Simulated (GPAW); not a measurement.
Consider Cd2P3Cl (C2/c).

```
Cd Cl P
1.0
     4.01823   -4.53008    0.00000
     4.01823    4.53008    0.00000
    -1.39253    0.00000    7.46562
Cd Cl P
4 2 6
Cartesian
  4.8780 -1.3758 5.8737
  1.0697 -1.3758 5.3248
  1.7659 1.3758 1.5919
  5.5743 1.3758 2.1409
  2.9738 -3.2973 5.5992
  3.6701 3.2973 1.8664
  2.9738 1.7691 5.5992
  3.6701 -1.7691 1.8664
  2.3465 0.4168 3.9927
  3.6011 0.4168 7.2057
  4.2974 -0.4168 3.4729
  3.0428 -0.4168 0.2599
```

Absorber: atom 5, with 2 Cd at 2.72 Å (bent, 90°, site symmetry 2). Method: GPAW, LDA, full core hole (charged cell), 12-atom cell with 6.1 Å between holes, 3×3×3 k points, dipole transitions, Gaussian full width 0.9 eV up to 4 eV, rising linearly to 3.5 eV at 25 eV.

**Question.** Where do the maxima of the Cl K edge fall?

Main maxima up to 24 eV above the zero (height): 1.9 eV (1.27), 4.7 eV (1.25), 12.2 eV (1.21) and 19.8 eV (1.21). A K edge sees empty p states on the absorber. The total-energy difference plus the lowest empty eigenvalue puts the zero at 2824.90 eV. One term is added: -17.80 eV, since the hole is spin-paired here and a spin-polarised one costs that much less in the free atom (computed apart). The photon energy is then 2807.10 eV. The functional and the charged cell's background leave an error in such absolute values: in the free atom LDA prices this hole 9.7 eV below PBE (computed apart), and PBE is itself good to a few eV.

The Cl K spectrum (energy from the lowest empty level; intensity scaled to a mean of 1 over the first 20 eV; polarised curves are means over the symmetry-equivalent atoms):

```csv
E (eV),isotropic,ε ∥ x,ε ∥ y,ε ∥ z
-2.00,0.00,0.00,0.00,0.00
-1.25,0.00,0.00,0.00,0.00
-0.50,0.01,0.00,0.03,0.00
0.25,0.21,0.30,0.30,0.04
1.00,0.86,1.18,0.96,0.42
1.75,1.25,1.39,1.53,0.82
2.50,1.05,1.08,1.49,0.59
3.25,0.83,0.99,1.17,0.34
4.00,0.91,1.20,1.01,0.52
4.75,1.25,1.59,1.38,0.78
5.50,0.99,0.98,1.00,0.99
6.25,0.82,0.76,0.70,1.01
7.00,0.75,0.65,0.72,0.87
7.75,0.78,0.63,0.79,0.91
8.50,0.83,0.70,0.70,1.09
9.25,0.94,0.99,0.69,1.14
10.00,1.02,1.22,0.74,1.09
10.75,1.08,1.21,0.88,1.15
11.50,1.17,1.15,1.06,1.29
12.25,1.21,1.03,1.23,1.36
13.00,1.17,0.90,1.27,1.35
13.75,1.12,0.83,1.21,1.31
14.50,1.07,0.80,1.15,1.26
15.25,1.02,0.82,1.08,1.16
16.00,0.98,0.91,0.98,1.06
16.75,0.98,1.05,0.90,1.00
17.50,1.03,1.19,0.91,1.01
18.25,1.11,1.30,1.03,1.01
19.00,1.18,1.37,1.19,0.99
19.75,1.21,1.36,1.29,0.99
20.50,1.20,1.28,1.31,1.01
21.25,1.15,1.17,1.28,1.02
22.00,1.11,1.09,1.22,1.02
22.75,1.09,1.06,1.19,1.01
23.50,1.09,1.09,1.17,1.03
24.25,1.14,1.15,1.18,1.10
25.00,1.21,1.23,1.20,1.21
25.75,1.29,1.31,1.25,1.31
26.50,1.35,1.36,1.30,1.39
27.25,1.37,1.39,1.32,1.42
28.00,1.36,1.38,1.31,1.40
28.75,1.33,1.34,1.28,1.37
29.50,1.28,1.29,1.24,1.32
30.25,1.23,1.23,1.20,1.26
31.00,1.18,1.17,1.15,1.20
31.75,1.13,1.12,1.11,1.15
```

The holes are only 6.1 Å apart, so the shape is probably not converged with cell size; no larger cell was run here. The mesh is coarse (0.35 Å⁻¹ between points), so small maxima may be mesh ripples. Lifetime broadening is put in by hand, and intensities beyond about 20 eV depend on it and on the partial waves. The structure is a computed Materials Project entry and may be a hypothetical form.

What the underlying runs cost (GPAW, LDA, Cd2P3Cl, 12 atoms, cutoff 430 eV), all on 4 MPI ranks of Intel Xeon Platinum 8375C at 2.90GHz (Ice Lake), shared host:

| run | k-mesh | spectrum's k-mesh | empty bands | core hole | wall time |
| --- | --- | --- | --- | --- | --- |
| SCF | 3×3×3 | – | – | – | 27 s |
| core-level spectrum | 3×3×2 | 3×3×3 | 164 | FCH | 77 s |

[Banner, clock and machine lines of the logs are left out without a mark of their own.]

[Logs are printed without paths, hosts, clocks, repeated set-up lines and the standing remarks that a program may print on its own settings, such as how far it seeks lower states.]

[Hosts, paths, dates, database ids (printed as entryN), source tags and the programs' standing remarks are cut or masked in the printed files.]

[Lists of maxima count a maximum above −3 eV only where it reaches 4 % of the highest in the window and stands out from its surroundings by 2 % of it (1.5 % where it reaches 55 %); shoulders and weaker maxima are passed over, and of the rest the first, up to two pre-edge ones and the few strongest are named.]
